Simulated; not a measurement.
# LaCrGe3: which magnetic order is lowest

Aim: find out whether LaCrGe3 carries moments, and which collinear order costs least.

Program: an electronic-structure code. Level of theory: LDA; plane-wave spin-polarised DFT, collinear, default PAW files, self-consistent single point. Results are calculated unless marked as measured.

The experiments to compare with:

“Magnetic and structural properties of the intermetallic Ce(1-x)LaxCrGe3 series of compounds” (2021, arxiv:2109.07366) reports for LaCrGe3, hexagonal perovskite, by neutron powder diffraction (arc-melted, annealed polycrystal, 5 K): moment (ordered Cr moment along c) 1.4 ± 0.05 μB.

In doubt: warnings of the run leave room for a lower electronic state (step 4), so energies may not be the lowest and differences between runs may mislead.

**1. Set-up**

Symmetry: P6_3/mmc, No. 194, hexagonal system. The conventional cell has a = 6.200 Å, b = 6.200 Å, c = 5.766 Å, α = 90.00°, β = 90.00°, γ = 120.00°. La has 12 Ge at 3.11 to 3.25 Å nearest. Nearest to Cr lie 6 Ge at 2.53 Å. Nearest to Ge lie 2 Cr at 2.53 Å and 2 Ge at 2.60 Å and 4 La at 3.11 to 3.25 Å. Farther neighbours are not listed.

**2. Order 1, typed as ferro ++**

The first start has every moment pointing the same way.

input.yaml reads:

```yaml
crystal:
  lattice:
    - [6.2004, 0.0, 0.0]
    - [-3.1002, 5.3697039136, 0.0]
    - [0.0, 0.0, 5.766]
  atoms:
    - { symbol: La, position: [0.3333333333, 0.6666666667, 0.75] }
    - { symbol: La, position: [0.6666666667, 0.3333333333, 0.25] }
    - { symbol: Cr, position: [0.0, 0.0, 0.0], spin: 2.5 }
    - { symbol: Cr, position: [0.0, 0.0, 0.5], spin: 2.5 }
    - { symbol: Ge, position: [0.19335, 0.3867, 0.25] }
    - { symbol: Ge, position: [0.80665, 0.19335, 0.75] }
    - { symbol: Ge, position: [0.6133, 0.80665, 0.25] }
    - { symbol: Ge, position: [0.80665, 0.6133, 0.75] }
    - { symbol: Ge, position: [0.19335, 0.80665, 0.25] }
    - { symbol: Ge, position: [0.3867, 0.19335, 0.75] }
magnetization:
  spin_polarized: true
kpoints:
  mp_grid: { grid: [6, 6, 6] }
hamiltonian:
  xc: lda
scf:
  occupations: { method: fermi_dirac, width: 0.05 }
checkpoint:
  write: ground.run
  compress: false
  write_wavefunctions: false
  write_every: 100000
```

On the command line:

```console
> dft run input.yaml --threads 8 --pin off --max-ram 16384MiB --backend cpu --events-out ev --progress --plain --runs-dir out
```

Numbers of over 12 decimals in the logs are rounded to 6 here.

Output:

```text
Engine: dft, aarch64-unknown-linux-gnu
Pseudopotentials: kind: paw
Pseudopotential: La, paw, valence charge 11, recommended cutoff 420 eV (normal), La.paw
Pseudopotential: Cr, paw, valence charge 14, recommended cutoff 420 eV (normal), Cr.paw
Pseudopotential: Ge, paw, valence charge 14, recommended cutoff 420 eV (normal), Ge.paw
Functional definition: SPW92
  exchange = slater_x
  correlation = pw_c
Crystal: 10 atoms, lattice volume = 191.975 Å³
Basis set: ecut = 420 eV, 3769 PW (Γ)
Bands: 84, of which v1, the nominal top of the filled ones, is band 67 counted from 1 (66 counted from 0)
Symmetry: 24 space group operations
Space group: P63/mmc (ITA 194), of the structure as read, at distance tolerance 5.8e-5 Å
Magnetic group: BNS 194.263 (UNI 1493), of the structure as read, at distance tolerance 5.8e-5 Å
k-points: 28 of 216
Non-local potential: La, projectors of the file, l = 0: 3, l = 1: 2, l = 2: 2, l = 3: 3
Non-local potential: Cr, projectors of the file, l = 0: 3, l = 1: 2, l = 2: 3, l = 3: 1
Non-local potential: Ge, projectors of the file, l = 0: 2, l = 1: 2, l = 2: 3, l = 3: 1
PAW form: soft (Blöchl's): semilocal exchange-correlation on the pseudo side does not see the compensation charge
PAW frozen core: La, regenerated for the run's functional, and the local potential with it (the file was generated under x = pbe(κ = 0.804, μ = 0.219515), c = pbe(β = 0.066725))
PAW frozen core: Cr, regenerated for the run's functional, and the local potential with it (the file was generated under x = pbe(κ = 0.804, μ = 0.219515), c = pbe(β = 0.066725))
PAW frozen core: Ge, regenerated for the run's functional, and the local potential with it (the file was generated under x = pbe(κ = 0.804, μ = 0.219515), c = pbe(β = 0.066725))
PAW one-centre angular grid: La, 590 points (default); XC on 64 Gauss nodes
PAW one-centre angular grid: Cr, 590 points (default); XC on 64 Gauss nodes
PAW one-centre angular grid: Ge, 590 points (default); XC on 64 Gauss nodes
Initial density: superposition of atomic densities (chi_scale 0.1, normalization cell, long waves kept (reshape's long-wave potential 0.00 eV rms))
Starting moments: Σ|m| = 5 μB on 2 of 10 sites
Initial wavefunctions: pseudopotential atomic-orbital guess
Functional: x = slater, c = lda
SCF iter   1: F=—  HF=-44087.602918 eV  |F-HF|=—  |Δ(HF+E_count)|=         —  Δρ=1.48e-1 (↑1.48e-1 ↓5.33e-2)  dr2=1.26e2  dr2_m=4.36e0  M=1.520 μB ∫|m|=1.888 μB  β_m=0.30  ethr=3.10e-3  ⟨swp⟩=5.9  Hψ=14803  notcnv=0
Mixer restart at iter 1: flushing history
preconditioner: auto → Kerker (q_TF=auto, 2.570 Å⁻¹)  [metal: Δε(μ)=0.017 eV  Ē_g=16.434 eV  σ=0.050 eV  W_gap=0.08  n_scr=58 (ndim 8)  ℏωp=28.6 eV  f_vac=0.000  D(μ)=4.59/eV (n_scr^D=26)]
spin=Collinear: Kerker preconditioning applied to the charge; magnetization (m = ρ↑ − ρ↓) channel mixes plain (no charge-response kernel on spin).
SCF iter   2: F=—  HF=-44096.839394 eV  |F-HF|=—  |Δ(HF+E_count)|=    9.24e0  Δρ=1.97e-2 (↑1.97e-2 ↓1.69e-2)  dr2=2.37e0  dr2_m=1.65e-1  M=2.523 μB ∫|m|=3.429 μB  β_m=0.30  ethr=3.10e-3  ⟨swp⟩=6.2  Hψ=16553  notcnv=0  defer=3
SCF iter   3: F=—  HF=-44096.596371 eV  |F-HF|=—  |Δ(HF+E_count)|=   2.43e-1  Δρ=1.34e-2 (↑1.34e-2 ↓1.22e-2)  dr2=8.93e-1  dr2_m=7.46e-2  M=2.535 μB ∫|m|=3.476 μB  β_m=0.56  ethr=1.77e-3  ⟨swp⟩=3.4  Hψ=6717  notcnv=0  defer=145
SCF iter   4: F=—  HF=-44097.176359 eV  |F-HF|=—  |Δ(HF+E_count)|=   5.80e-1  Δρ=7.49e-3 (↑7.49e-3 ↓6.31e-3)  dr2=5.44e-1  dr2_m=2.79e-3  M=2.547 μB ∫|m|=3.542 μB  β_m=0.64  ethr=6.67e-4  ⟨swp⟩=3.6  Hψ=9812  notcnv=0  defer=168
SCF iter   5: F=—  HF=-44097.423721 eV  |F-HF|=—  |Δ(HF+E_count)|=   2.47e-1  Δρ=5.97e-3 (↑5.97e-3 ↓4.11e-3)  dr2=4.18e-1  dr2_m=2.20e-3  M=2.543 μB ∫|m|=3.537 μB  β_m=0.71  ethr=4.06e-4  ⟨swp⟩=3.6  Hψ=6730  notcnv=0  defer=192
SCF iter   6: F=—  HF=-44097.463027 eV  |F-HF|=—  |Δ(HF+E_count)|=   3.93e-2  Δρ=1.70e-3 (↑1.70e-3 ↓1.02e-3)  dr2=4.74e-2  dr2_m=8.45e-4  M=2.536 μB ∫|m|=3.528 μB  β_m=0.77  ethr=3.12e-4  ⟨swp⟩=3.9  Hψ=7400  notcnv=0  defer=254
SCF iter   7: F=—  HF=-44097.456705 eV  |F-HF|=—  |Δ(HF+E_count)|=   6.32e-3  Δρ=9.51e-4 (↑9.51e-4 ↓4.92e-4)  dr2=5.21e-3  dr2_m=6.06e-4  M=2.546 μB ∫|m|=3.562 μB  β_m=0.80  ethr=3.54e-5  ⟨swp⟩=3.8  Hψ=8221  notcnv=0  defer=295
SCF iter   8: F=—  HF=-44097.455216 eV  |F-HF|=—  |Δ(HF+E_count)|=   1.49e-3  Δρ=7.35e-4 (↑7.35e-4 ↓1.83e-4)  dr2=2.39e-3  dr2_m=1.64e-4  M=2.551 μB ∫|m|=3.582 μB  β_m=0.90  ethr=3.88e-6  ⟨swp⟩=2.0  Hψ=8521  notcnv=0  defer=295
SCF iter   9: F=—  HF=-44097.455349 eV  |F-HF|=—  |Δ(HF+E_count)|=   1.32e-4  Δρ=1.13e-4 (↑1.13e-4 ↓9.60e-5)  dr2=6.94e-5  dr2_m=1.40e-5  M=2.552 μB ∫|m|=3.589 μB  β_m=0.95  ethr=1.78e-6  ⟨swp⟩=2.0  Hψ=5542  notcnv=0  defer=295
SCF iter  10: F=—  HF=-44097.455333 eV  |F-HF|=—  |Δ(HF+E_count)|=   1.59e-5  Δρ=5.55e-5 (↑5.55e-5 ↓1.79e-5)  dr2=1.85e-5  dr2_m=7.76e-7  M=2.553 μB ∫|m|=3.594 μB  β_m=0.97  ethr=5.18e-8  ⟨swp⟩=2.0  Hψ=8099  notcnv=0  defer=295
SCF iter  11: F=—  HF=-44097.455335 eV  |F-HF|=—  |Δ(HF+E_count)|=   2.12e-6  Δρ=8.69e-6 (↑8.69e-6 ↓8.68e-6)  dr2=1.08e-6  dr2_m=9.35e-10  M=2.553 μB ∫|m|=3.595 μB  β_m=0.99  ethr=1.38e-8  ⟨swp⟩=2.0  Hψ=6229  notcnv=0  defer=295
SCF iter  12: F=—  HF=-44097.455335 eV  |F-HF|=—  |Δ(HF+E_count)|=   3.80e-7  Δρ=5.61e-6 (↑5.61e-6 ↓1.92e-6)  dr2=1.57e-7  dr2_m=8.61e-9  M=2.553 μB ∫|m|=3.595 μB  β_m=0.99  ethr=8.08e-10  ⟨swp⟩=2.0  Hψ=7564  notcnv=0  defer=295
SCF iter  13: F=—  HF=-44097.455335 eV  |F-HF|=—  |Δ(HF+E_count)|=   2.07e-8  Δρ=3.04e-7 (↑2.68e-7 ↓3.04e-7)  dr2=4.80e-10  dr2_m=4.25e-11  M=2.553 μB ∫|m|=3.595 μB  β_m=0.98  ethr=1.17e-10  ⟨swp⟩=2.1  Hψ=6277  notcnv=0  defer=295
SCF iter  14: F=-44097.455335 eV  HF=-44097.455335 eV  |F-HF|=3.30e-9  |Δ(HF+E_count)|=  6.40e-10  Δρ=5.74e-7 (↑5.74e-7 ↓4.11e-7)  dr2=3.39e-9  dr2_m=1.31e-11  M=2.553 μB ∫|m|=3.595 μB  ethr=1.00e-12  ⟨swp⟩=8.7  Hψ=20146  notcnv=0
SCF 1 converged in 14 iterations: F = -44097.455335 eV  dr2 = 3.39e-9
  greatest PAW one-centre occupation: 1.000 electrons in one spin orbital (limit 2), on the Cr atom at site 3 (counted from 0), in its partial waves of l = 0
SCF converged after 14 iterations
Magnetization: 2.5530 μB (68.2765 up, 65.7235 down)
Absolute magnetization: 3.5960 μB (∫|ρ↑−ρ↓|, with the PAW one-centre terms)
Spin contamination: 0.1976 ħ² per cell (⟨S²⟩ above its minimum at these occupations)
Per-site moments (μB) at R_I (Å): [(-0.047808, 1.284284), (-0.047808, 1.284284), (1.390687, 1.042706), (1.390687, 1.042706), (-0.028873, 1.042706), (-0.028873, 1.042706), (-0.028873, 1.042706), (-0.028873, 1.042706), (-0.028873, 1.042706), (-0.028873, 1.042706)]
Free energy (F): -44097.455335 eV
Harris-Foulkes:  -44097.455335 eV  (|F-HF|=3.30e-9)
Internal energy: -44097.419812 eV  (E = F + TS)
E sigma→0 (E₀):  -44097.437574 eV
Entropy (-TS):   -0.035523 eV (-3.552 meV/atom)
Fermi energy:    13.053502 eV
--- Per-component energies (eV) ---
  E_band       = -1026.984560
  E_kinetic    = 1747.623084
  E_local      = -17624.132501  (includes V_loc(G=0)·N_el)
  E_nonlocal   = 2898.080736
  E_hartree    = 7757.925826
  E_xc         = -1008.981266
  E_vxc        = -1046.163924  (∫ρ·V_xc dr)
  E_paw        = -24420.046783  (= ΣΔE_a)
  E_vpaw       = -2518.249982  (= ΣTr[D̂ρ^β])
  E_aug_tail   = 0.002467  (compensation charges beyond the density's cutoff)
  E_ewald      = -13460.717014
  E_core_change = 12.825640  (= ΣΔE_core)
  E_smearing   = -0.035523  (= −TS)
  E_closure    = -0.000000  (closes the sum)
  Σ components = -44097.455335   (vs F -44097.455335, Δ=0.00e0)
```

The job ended after 27 s (8 threads of Arm Neoverse N1, shared host; peak memory 1.4 GiB; 3.3 min of CPU time).

Site moment by atom:

| atom | site moment (μB) |
| --- | --- |
| La1 | -0.05 |
| La2 | -0.05 |
| Cr3 | 1.39 |
| Cr4 | 1.39 |
| Ge5 | -0.03 |
| Ge6 | -0.03 |
| Ge7 | -0.03 |
| Ge8 | -0.03 |
| Ge9 | -0.03 |
| Ge10 | -0.03 |

The run ends ferromagnetic, with moments up to 1.39 μB.

**3. Start 2: antiferro +−**

Opposed moments come next; the k mesh has the same density, so that energies compare.

input.yaml: that of step 2 with these lines changed.

```diff
@@ -9,3 +9,3 @@
     - { symbol: Cr, position: [0.0, 0.0, 0.0], spin: 2.5 }
-    - { symbol: Cr, position: [0.0, 0.0, 0.5], spin: 2.5 }
+    - { symbol: Cr, position: [0.0, 0.0, 0.5], spin: -2.5 }
     - { symbol: Ge, position: [0.19335, 0.3867, 0.25] }
```

Output:

```text
[...]
Crystal: 10 atoms, lattice volume = 191.975 Å³
Basis set: ecut = 420 eV, 3769 PW (Γ)
Bands: 84, of which v1, the nominal top of the filled ones, is band 67 counted from 1 (66 counted from 0)
Symmetry: 12 space group operations
[...]
k-points: 34 of 216
[...]
Starting moments: Σ|m| = 5 μB on 2 of 10 sites
Starting magnetic order: altermagnet, g-wave, bulk spin-momentum locking; spin-degenerate planes through Γ normal to [0 0 1], [1 -1 0], [1 2 0], [2 1 0] of the run's lattice
[...]
SCF iter   1: F=—  HF=-44088.955026 eV  |F-HF|=—  |Δ(HF+E_count)|=         —  Δρ=1.06e-1 (↑1.06e-1 ↓1.06e-1)  dr2=1.19e2  dr2_m=3.13e0  M=-0.000 μB ∫|m|=2.536 μB  β_m=0.30  ethr=3.10e-3  ⟨swp⟩=5.9  Hψ=18413  notcnv=0
[...]
SCF iter  37: F=-44097.455335 eV  HF=-44097.455335 eV  |F-HF|=2.36e-8  |Δ(HF+E_count)|=   3.27e-9  Δρ=1.75e-6 (↑1.75e-6 ↓1.09e-6)  dr2=2.33e-8  dr2_m=2.89e-10  M=2.553 μB ∫|m|=3.595 μB  ethr=1.23e-11  ⟨swp⟩=9.3  Hψ=24522  notcnv=0
SCF 1 converged in 37 iterations: F = -44097.455335 eV  dr2 = 2.33e-8
[...]
WARN: the starting moments were not kept: 1 of 2 ended reversed and 1 kept their direction, counting a site from 0.1 μB. The largest reversed, site 3 (counted from 0, in the order of the report's site_moments_mub), started with -2.5 μB and closes at +1.4e0 μB in its sphere. The starting moments cancel, and the net magnetisation is 2.6e0 μB in size, over 0.1 of its absolute magnetisation of 3.5e0 μB. The SCF closed on [...]
SCF converged after 37 iterations
Magnetization: 2.5530 μB (68.2765 up, 65.7235 down)
Absolute magnetization: 3.5960 μB (∫|ρ↑−ρ↓|, with the PAW one-centre terms)
[...]
Per-site moments (μB) at R_I (Å): [(-0.047807, 1.284284), (-0.047807, 1.284284), (1.390666, 1.042706), (1.390699, 1.042706), (-0.028872, 1.042706), (-0.028872, 1.042706), (-0.028872, 1.042706), (-0.028872, 1.042706), (-0.028872, 1.042706), (-0.028872, 1.042706)]
Free energy (F): -44097.455335 eV
[...]
Internal energy: -44097.419812 eV  (E = F + TS)
E sigma→0 (E₀):  -44097.437573 eV
Entropy (-TS):   -0.035523 eV (-3.552 meV/atom)
Fermi energy:    13.053476 eV
[...]
```

It took 90 s on 8 threads; peak memory 1.6 GiB.

Site moment by atom:

| atom | site moment (μB) |
| --- | --- |
| La1 | -0.05 |
| La2 | -0.05 |
| Cr3 | 1.39 |
| Cr4 | 1.39 |
| Ge5 | -0.03 |
| Ge6 | -0.03 |
| Ge7 | -0.03 |
| Ge8 | -0.03 |
| Ge9 | -0.03 |
| Ge10 | -0.03 |

The run ends ferromagnetic, with moments up to 1.39 μB; some typed moments turned over.

**4. Run 3 (antiferro q=(0,1/2,0) +−+−)**

Wavevectors q are in fractions of the reciprocal vectors of the first cell as typed.

The cell is doubled to 20 atoms to hold this order.

input.yaml reads:

```yaml
crystal:
  lattice:
    - [6.2004, 0.0, 0.0]
    - [-6.2004, 10.7394078272, 0.0]
    - [0.0, 0.0, 5.766]
  atoms:
    - { symbol: La, position: [0.3333333333, 0.3333333334, 0.75] }
    - { symbol: La, position: [0.3333333333, 0.8333333333, 0.75] }
    - { symbol: La, position: [0.6666666667, 0.1666666666, 0.25] }
    - { symbol: La, position: [0.6666666667, 0.6666666666, 0.25] }
    - { symbol: Cr, position: [0.0, 0.0, 0.0], spin: 2.5 }
    - { symbol: Cr, position: [0.0, 0.5, 0.0], spin: -2.5 }
    - { symbol: Cr, position: [0.0, 0.0, 0.5], spin: 2.5 }
    - { symbol: Cr, position: [0.0, 0.5, 0.5], spin: -2.5 }
    - { symbol: Ge, position: [0.19335, 0.19335, 0.25] }
    - { symbol: Ge, position: [0.19335, 0.69335, 0.25] }
    - { symbol: Ge, position: [0.80665, 0.096675, 0.75] }
    - { symbol: Ge, position: [0.80665, 0.596675, 0.75] }
    - { symbol: Ge, position: [0.6133, 0.403325, 0.25] }
    - { symbol: Ge, position: [0.6133, 0.903325, 0.25] }
    - { symbol: Ge, position: [0.80665, 0.30665, 0.75] }
    - { symbol: Ge, position: [0.80665, 0.80665, 0.75] }
    - { symbol: Ge, position: [0.19335, 0.403325, 0.25] }
    - { symbol: Ge, position: [0.19335, 0.903325, 0.25] }
    - { symbol: Ge, position: [0.3867, 0.096675, 0.75] }
    - { symbol: Ge, position: [0.3867, 0.596675, 0.75] }
magnetization:
  spin_polarized: true
kpoints:
  mp_grid: { grid: [6, 3, 6] }
hamiltonian:
  xc: lda
scf:
  occupations: { method: fermi_dirac, width: 0.05 }
checkpoint:
  write: ground.run
  compress: false
  write_wavefunctions: false
  write_every: 100000
```

Output:

```text
[...]
Crystal: 20 atoms, lattice volume = 383.950 Å³
Basis set: ecut = 420 eV, 7517 PW (Γ)
Bands: 167, of which v1, the nominal top of the filled ones, is band 134 counted from 1 (133 counted from 0)
Symmetry: 8 space group operations
[...]
k-points: 32 of 108
[...]
Starting moments: Σ|m| = 10 μB on 4 of 20 sites
[...]
Free energy (F): -88194.887925 eV
[...]
Internal energy: -88194.820994 eV  (E = F + TS)
E sigma→0 (E₀):  -88194.854459 eV
Entropy (-TS):   -0.066931 eV (-3.347 meV/atom)
Fermi energy:    13.005153 eV
[...]
[key lines of the parts left out:]
SCF converged after 15 iterations
Magnetization: 0.0000 μB (134.0000 up, 134.0000 down)
```

It took 2.3 min on 8 threads; peak memory 4.6 GiB; 18 min of CPU time.

Site moment by atom:

| atom | site moment (μB) |
| --- | --- |
| La1 | 0.01 |
| La2 | -0.01 |
| La3 | -0.01 |
| La4 | 0.01 |
| Cr5 | 1.38 |
| Cr6 | -1.38 |
| Cr7 | 1.38 |
| Cr8 | -1.38 |
| Ge9 | -0.02 |
| Ge10 | 0.02 |
| Ge11 | -0.02 |
| Ge12 | 0.02 |
| Ge13 | 0.02 |
| Ge14 | -0.02 |
| Ge15 | 0.02 |
| Ge16 | -0.02 |
| Ge17 | 0.02 |
| Ge18 | -0.02 |
| Ge19 | -0.02 |
| Ge20 | 0.02 |

The run ends antiferromagnetic, with moments up to 1.38 μB, 1.14 meV an atom above the first run in free energy.

**5. Order 4, typed as antiferro q=(0,1/2,0) +−−+**

The cell is doubled to 20 atoms to hold this order.

input.yaml: that of step 4 with these lines changed.

```diff
@@ -12,4 +12,4 @@
     - { symbol: Cr, position: [0.0, 0.5, 0.0], spin: -2.5 }
-    - { symbol: Cr, position: [0.0, 0.0, 0.5], spin: 2.5 }
-    - { symbol: Cr, position: [0.0, 0.5, 0.5], spin: -2.5 }
+    - { symbol: Cr, position: [0.0, 0.0, 0.5], spin: -2.5 }
+    - { symbol: Cr, position: [0.0, 0.5, 0.5], spin: 2.5 }
     - { symbol: Ge, position: [0.19335, 0.19335, 0.25] }
```

Output:

```text
[... 8 set-up lines as in the run before ...]
Crystal: 20 atoms, lattice volume = 383.950 Å³
Basis set: ecut = 420 eV, 7517 PW (Γ)
[...]
Starting moments: Σ|m| = 10 μB on 4 of 20 sites; this step starts from the density that it was given
[...]
the translation (0, 0.5, 0) carries every atom to within crystal.symmetry.tolerance of an atom of its element with the starting moment reversed, but both spin channels are solved: the run starts from a saved state that isn't shown to keep it, or this solve from the single point that its walk made first
[...]
spin=Collinear: Kerker preconditioning applied to the charge; magnetization (m = ρ↑ − ρ↓) channel mixes plain (no charge-response kernel on spin).
[...]
```

Run time: 13 min. Hardware: 8 threads; peak memory 12 GiB.

The run was cut off at its time limit.

**6. The states side by side**

Lowest of the starts tried; no proof of the ground state; «order kept» is no where a typed moment turned over or fell under 0.15 μB. Ranking, by row:

| typed order | final state | order kept | energy over the lowest (meV an atom) | energy (meV a magnetic atom) | largest moment (μB) | net moment (μB a cell) | atoms |
| --- | --- | --- | --- | --- | --- | --- | --- |
| ferro ++ | ferromagnetic | yes | 0 | 0 | 1.391 | 2.553 | 10 |
| antiferro +- | ferromagnetic | no | 0 | 0 | 1.391 | 2.553 | 10 |
| antiferro q=(0,1/2,0) +-+- | antiferromagnetic | yes | 1.137 | 5.686 | 1.382 | 0 | 20 |

**7. Outcome**

| Item | Value |
| --- | --- |
| lowest state found | ferromagnetic (typed ferro ++) |
| largest site moment in that state | 1.39 μB |
| net moment a cell in that state | 2.55 μB |
| next state | antiferromagnetic, 5.69 meV a magnetic atom higher |

**Reading.** Of the runs that finished, the ferromagnetic state from the start «ferro ++» lies lowest, with moments up to 1.39 μB, 5.7 meV a magnetic atom below the next, an antiferromagnetic state. 1 of 3 starts lost or turned typed moments, so their energies belong to the state reached, not the one typed. The moments on Cr change by no more than 1 % between the orders, so they keep their size. Not in the ranking, since the run did not finish: «antiferro q=(0,1/2,0) +−−+».

**Limits.** Only free energies at a smearing of 0.05 eV are compared; with states at the Fermi level the differences shift at zero width. Only 2 distinct collinear end states were compared; further patterns, canted and longer-period orders are not in the ranking. Computed site moments are spin alone, inside a sphere; measured ones hold the orbital part as well. The cell is a database entry; whether it is the phase that this substance takes at low temperature was not checked, so the results belong to this structure alone.

Computed beside measured:

| quantity | measured | LDA |
| --- | --- | --- |
| moment (Cr) (μB) | 1.4 | 1.39 (-0.7 %) |

Measured values from arxiv:2109.07366 (2021).

**Verdict.** The moment is off by -0.7 %. No cell relaxation is part of this session.

[Logs and program files are shortened in this print: banners, set-up blocks, solver, clock and traceback lines can be left out without a mark of their own.]

[Logs are printed without paths, hosts, clocks, repeated set-up lines and the standing remarks that a program may print on its own settings, such as how far it seeks lower states.]

[Hosts, paths, dates, database ids (printed as entryN), source tags and the programs' standing remarks are cut or masked in the printed files.]

[Where a cell is said to come from a database of computed structures, the database is the Materials Project.]
